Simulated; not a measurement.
## ZnO (P6_3mc): the host for defect calculations

Before any defect goes in: ZnO (P6_3mc) at rest, and how it screens a charge.

Program: an electronic-structure code. Level of theory: plane-wave PAW DFT, LDA; relaxation of the host's cell and atoms, in the first sound run; inputs show where later runs differ. Results are calculated unless marked as measured.

Most raw output is cut from this account.

## 1. The structure

The structure is hexagonal, space group P6_3mc (No. 186). Conventional cell: a = 3.230 Å, b = 3.230 Å, c = 5.215 Å, α = 90.00°, β = 90.00°, γ = 120.00°. Nearest to Zn lie 4 O at 1.97 to 1.98 Å. Nearest to O lie 4 Zn at 1.97 to 1.98 Å. Farther neighbours and most contacts between anions are not listed.

## 2. Host cell relaxation

Cell and atoms are relaxed together, until forces and stress fall under their thresholds.

cell/input.yaml reads:

```yaml
crystal:
  lattice:
    - [3.2299241, 0.0, 0.0]
    - [-1.614962, 2.7971963, 0.0]
    - [0.0, 0.0, 5.2145189]
  atoms:
    - { symbol: Zn, position: [0.66666667, 0.33333333, 0.4985413] }
    - { symbol: Zn, position: [0.33333333, 0.66666667, 0.9985413] }
    - { symbol: O, position: [0.33333333, 0.66666667, 0.3774587] }
    - { symbol: O, position: [0.66666667, 0.33333333, 0.8774587] }
basis:
  ecutwfc: 420
  xc_grid: 2
hamiltonian:
  xc: lda
kpoints:
  mp_grid: { grid: [10, 10, 6] }
scf:
  occupations: { method: fixed }
  max_iter: 100
relax:
  f_tol: 0.005
  max_steps: 60
  cell: {}
output:
  forces: true
  stress: true
checkpoint:
  write: "../cell.run"
  compress: false
  write_wavefunctions: false
  write_every: 100000
```

Launch:

```console
$ dft run input.yaml --threads 4 --pin off --max-ram 7536MiB --backend cpu --events-out ev --progress --plain --runs-dir out
```

Elapsed: 16 s, on 4 threads of Arm Neoverse N1, shared host; peak memory 0.39 GiB.

Relaxation path:

```
step  energy less that of the first step (eV)  largest force component (eV/Å)  pressure (GPa)  volume (Å³)
   1                                   0.0000                          0.0021           -5.72        47.11
   2                                  -0.0301                          0.0028           -2.74        46.18
   3                                  -0.0418                          0.0066            0.16        45.36
   4                                  -0.0415                          0.0060            0.00        45.40
   5                                  -0.0415                          0.0023            0.00        45.40
   6                                  -0.0332                          0.0023           -0.29        45.40
   7                                  -0.0338                          0.0002           -0.01        45.32
  8*                                  -0.0333                          0.0003           -0.01        45.32
```

Relaxation steps marked * repeat the geometry before them on a plane-wave basis chosen anew for their cell, so energy and pressure can jump there. The log counts 2 steps on a newly chosen plane-wave basis, not all of them marked here; energy and pressure can jump at such steps.

Forces are held to the 12 operations that the run works with; a distortion that breaks them can't arise in this run.

```csv
"conventional cell, symmetrised",before,after,change
a (Å),3.230,3.187,-1.3 %
b (Å),3.230,3.187,-1.3 %
c (Å),5.215,5.153,-1.2 %
volume (Å³/atom),11.78,11.33,-3.8 %
```

The relaxed structure:

```xyz
4
Lattice="3.1869 0.0000 0.0000 -1.5935 2.7599 0.0000 0.0000 0.0000 5.1530" Properties=species:S:1:pos:R:3 pbc="T T T"
Zn    1.5935    0.9200    2.5704
Zn    0.0000    1.8400    5.1468
O     0.0000    1.8400    1.9437
O     1.5935    0.9200    4.5202
```

This step gave:

| Property | Result |
| --- | --- |
| pressure | -0.01228 GPa |

The relaxation ends with a largest force component of 2.6e-4 eV/Å and a pressure of -0.01 GPa.

## 3. Dielectric tensors of the host

The response to a uniform electric field gives the electronic dielectric tensor.

This step: plane-wave PAW DFPT, PBEsol; dielectric tensors, Born charges and zone-centre modes of the host.

eps/input.yaml reads:

```yaml
crystal:
  lattice:
    - [3.1869028172, -2.85e-08, 0.0]
    - [-1.5934513839, 2.7599388133, 0.0]
    - [0.0, 0.0, 5.1529936925]
  atoms:
    - { symbol: Zn, position: [0.6666666667, 0.3333333333, 0.4988071675] }
    - { symbol: Zn, position: [0.3333333333, 0.6666666667, 0.9988071675] }
    - { symbol: O, position: [0.3333333333, 0.6666666667, 0.3771928325] }
    - { symbol: O, position: [0.6666666667, 0.3333333333, 0.8771928325] }
basis:
  ecutwfc: 420
hamiltonian:
  xc: pbesol
kpoints:
  mp_grid: { grid: [9, 9, 5] }
scf:
  occupations: { method: fixed }
  max_iter: 100
phonons:
  method: dfpt
  dielectric: true
  rigid_motions: translations
```

Wall time 85 s (4 threads); peak memory 1.1 GiB; 5.3 min of CPU time.

Electronic dielectric tensor:

```
5.17 0.00 0.00
0.00 5.17 0.00
0.00 0.00 5.22
```

Static dielectric tensor:

```
 9.39  0.00  0.00
 0.00  9.39  0.00
 0.00  0.00 10.09
```

The principal values of the electronic dielectric tensor are 5.17, 5.17 and 5.22. The principal values of the static dielectric tensor are 9.39, 9.39 and 10.09.

## 4. Primitive cell on a dense mesh

A dense mesh gives the host's converged energy, against which the supercell's sampling is tested.

This step: plane-wave PAW DFT, LDA; single point of the host's primitive cell on a dense mesh.

dense/input.yaml reads:

```yaml
crystal:
  lattice:
    - [3.1869028172, -2.85e-08, 0.0]
    - [-1.5934513839, 2.7599388133, 0.0]
    - [0.0, 0.0, 5.1529936925]
  atoms:
    - { symbol: Zn, position: [0.6666666667, 0.3333333333, 0.4988071675] }
    - { symbol: Zn, position: [0.3333333333, 0.6666666667, 0.9988071675] }
    - { symbol: O, position: [0.3333333333, 0.6666666667, 0.3771928325] }
    - { symbol: O, position: [0.6666666667, 0.3333333333, 0.8771928325] }
basis:
  ecutwfc: 420
  xc_grid: 2
hamiltonian:
  xc: lda
kpoints:
  mp_grid: { grid: [10, 10, 6] }
scf:
  occupations: { method: fermi_dirac, width: 0.01 }
  max_iter: 80
```

Wall time 2.1 s (4 threads); peak memory 0.35 GiB.

## 5. Self-consistent run

This step: plane-wave PAW DFT, LDA; single point of the defect-free supercell, a test of its k-points.

System of this step: ZnO (P6_3mc). The cell holds 96 atoms: 48 Zn and 48 O. Cell: a = 11.040 Å, b = 11.040 Å, c = 10.306 Å, α = 90.0°, β = 90.0°, γ = 120.0°.

pristine.sampling/input.yaml reads:

```yaml
crystal:
  lattice:
    - [9.5607085009, 5.5198775127, 0.0]
    - [-9.5607084023, 5.5198776836, 0.0]
    - [0.0, 0.0, 10.3059873851]
  atoms:
    - { symbol: Zn, position: [0.0, 0.1666666666, 0.2494035838] }
    - { symbol: Zn, position: [0.1666666666, 0.0, 0.2494035838] }
    - { symbol: Zn, position: [0.3333333334, 0.3333333333, 0.2494035838] }
    - { symbol: Zn, position: [0.0, 0.3333333334, 0.4994035838] }
    - { symbol: Zn, position: [0.1666666666, 0.1666666667, 0.4994035838] }
    - { symbol: Zn, position: [0.3333333334, 0.0, 0.4994035838] }
    - { symbol: O, position: [0.0, 0.3333333334, 0.1885964162] }
    - { symbol: O, position: [0.1666666666, 0.1666666667, 0.1885964162] }
    - { symbol: O, position: [0.3333333334, 0.0, 0.1885964162] }
    - { symbol: O, position: [0.0, 0.1666666666, 0.4385964162] }
    - { symbol: O, position: [0.1666666666, 0.0, 0.4385964162] }
    - { symbol: O, position: [0.3333333334, 0.3333333333, 0.4385964162] }
    - { symbol: Zn, position: [0.0, 0.1666666666, 0.7494035837] }
    - { symbol: Zn, position: [0.1666666666, 0.0, 0.7494035837] }
    - { symbol: Zn, position: [0.3333333334, 0.3333333333, 0.7494035837] }
    - { symbol: Zn, position: [0.0, 0.3333333334, 0.9994035838] }
    - { symbol: Zn, position: [0.1666666666, 0.1666666667, 0.9994035838] }
    - { symbol: Zn, position: [0.3333333334, 0.0, 0.9994035838] }
    - { symbol: O, position: [0.0, 0.3333333334, 0.6885964162] }
    - { symbol: O, position: [0.1666666666, 0.1666666667, 0.6885964162] }
    - { symbol: O, position: [0.3333333334, 0.0, 0.6885964162] }
    - { symbol: O, position: [0.0, 0.1666666666, 0.9385964162] }
    - { symbol: O, position: [0.1666666666, 0.0, 0.9385964162] }
    - { symbol: O, position: [0.3333333334, 0.3333333333, 0.9385964162] }
    - { symbol: Zn, position: [0.0, 0.6666666666, 0.2494035838] }
    - { symbol: Zn, position: [0.1666666666, 0.5, 0.2494035838] }
    - { symbol: Zn, position: [0.3333333334, 0.8333333333, 0.2494035838] }
    - { symbol: Zn, position: [0.0, 0.8333333333, 0.4994035838] }
    - { symbol: Zn, position: [0.1666666666, 0.6666666667, 0.4994035838] }
    - { symbol: Zn, position: [0.3333333334, 0.5, 0.4994035838] }
[... 60 atom lines left out ...]
    - { symbol: O, position: [0.5, 0.8333333333, 0.6885964162] }
    - { symbol: O, position: [0.6666666666, 0.6666666667, 0.6885964162] }
    - { symbol: O, position: [0.8333333333, 0.5, 0.6885964162] }
    - { symbol: O, position: [0.5, 0.6666666666, 0.9385964162] }
    - { symbol: O, position: [0.6666666666, 0.5, 0.9385964162] }
    - { symbol: O, position: [0.8333333333, 0.8333333333, 0.9385964162] }
basis:
  ecutwfc: 420
  xc_grid: 2
hamiltonian:
  xc: lda
kpoints:
  mp_grid: { grid: [1, 1, 1] }
scf:
  occupations: { method: fermi_dirac, width: 0.01 }
  max_iter: 80
```

The job ended after 21 s (4 threads; peak memory 1.6 GiB).

This step gave:

* energy over dense mesh: 0.007400 eV/atom

## 6. Defect free supercell relaxed from its symmetric sites

This cell, the one that will hold the defects, is built from the relaxed host. Its coarser k-points can move the atoms a little, so it is relaxed from the symmetric sites, as the reference for the test of stability.

This step: plane-wave PAW DFT, LDA; relaxation of the defect-free supercell from its symmetric sites.

pristine.symmetric/input.yaml, as its differences from pristine.sampling/input.yaml of step 5:

```diff
@@ -53 +53,12 @@
   max_iter: 80
+output:
+  forces: true
+relax:
+  f_tol: 0.01
+  max_steps: 60
+  escape_saddle: false
+checkpoint:
+  write: "../pristine.symmetric.run"
+  compress: false
+  write_wavefunctions: false
+  write_every: 100000
```

Elapsed: 34 s, on 4 threads; peak memory 1.6 GiB; 2.1 min of CPU time.

No atom moved by 0.005 Å in the relaxation.

## 7. Defect free supercell relaxed from displaced atoms

This step: plane-wave PAW DFT, LDA; relaxation of the defect-free supercell from random displacements, a test of the host's stability.

pristine.rattled/input.yaml, as its differences from pristine.symmetric/input.yaml of step 6:

```diff
@@ -57,6 +57,6 @@
   f_tol: 0.01
-  max_steps: 60
-  escape_saddle: false
+  max_steps: 120
+  random_displacement: { amplitude: 0.08, seed: 3461 }
 checkpoint:
-  write: "../pristine.symmetric.run"
+  write: "../pristine.rattled.run"
   compress: false
```

Run time: 2 min. Hardware: 4 threads; peak memory 1.6 GiB; 7.7 min of CPU time.

The steps of the relaxation:

| step | energy less that of the first step (eV) | largest force component (eV/Å) |
| --- | --- | --- |
| 1 | 0.0000 | 1.8451 |
| 2 | -2.0596 | 1.1766 |
| 3 | -3.7109 | 0.0232 |
| 4 | -3.7109 | 0.0231 |
| 5 | -3.7118 | 0.0008 |

The relaxation ends 39 meV an atom lower than the displaced start, with a largest force component of 7.6e-4 eV/Å.

## 8. Outcome

* primitive cell vectors, lengths: 3.187, 3.187, 5.153 Å
* electronic dielectric constant: principal values (5.17, 5.17, 5.22)
* static dielectric constant: principal values (9.39, 9.39, 10.09)
* gap on the k-mesh of the response run (PBEsol): 0.75 eV
* supercell relaxed in its symmetry less the displaced and relaxed one: 0.000 eV
* energy an atom at the zone centre alone less that on the dense mesh: 0.007 eV

What this shows: Step 7: The energy fell by 3.712 eV from the randomly displaced start; the atoms end within 0.005 Å of the sites as typed, once the mean shift is taken out. The displaced cell ends within 0.01 eV of the symmetric one relaxed in its symmetry, so no lower structure shows in this supercell. The k-mesh can miss the band edges, so this gap is an upper bound at this level. All at zero temperature.

[Logs are printed without paths, hosts, clocks, repeated set-up lines and the standing remarks that a program may print on its own settings, such as how far it seeks lower states.]

[Hosts, paths, dates, database ids (printed as entryN), source tags and the programs' standing remarks are cut or masked in the printed files.]

[Runs of the host that timed out are not shown.]

[For some hosts the program warned that the k-mesh of the response run may be too coarse for force constants and the static dielectric constant; such warnings are not always shown.]

[The program warned that the k-mesh of a response run behind this text may be too coarse: force constants, and the static dielectric constant and all else formed from them, are not shown converged.]
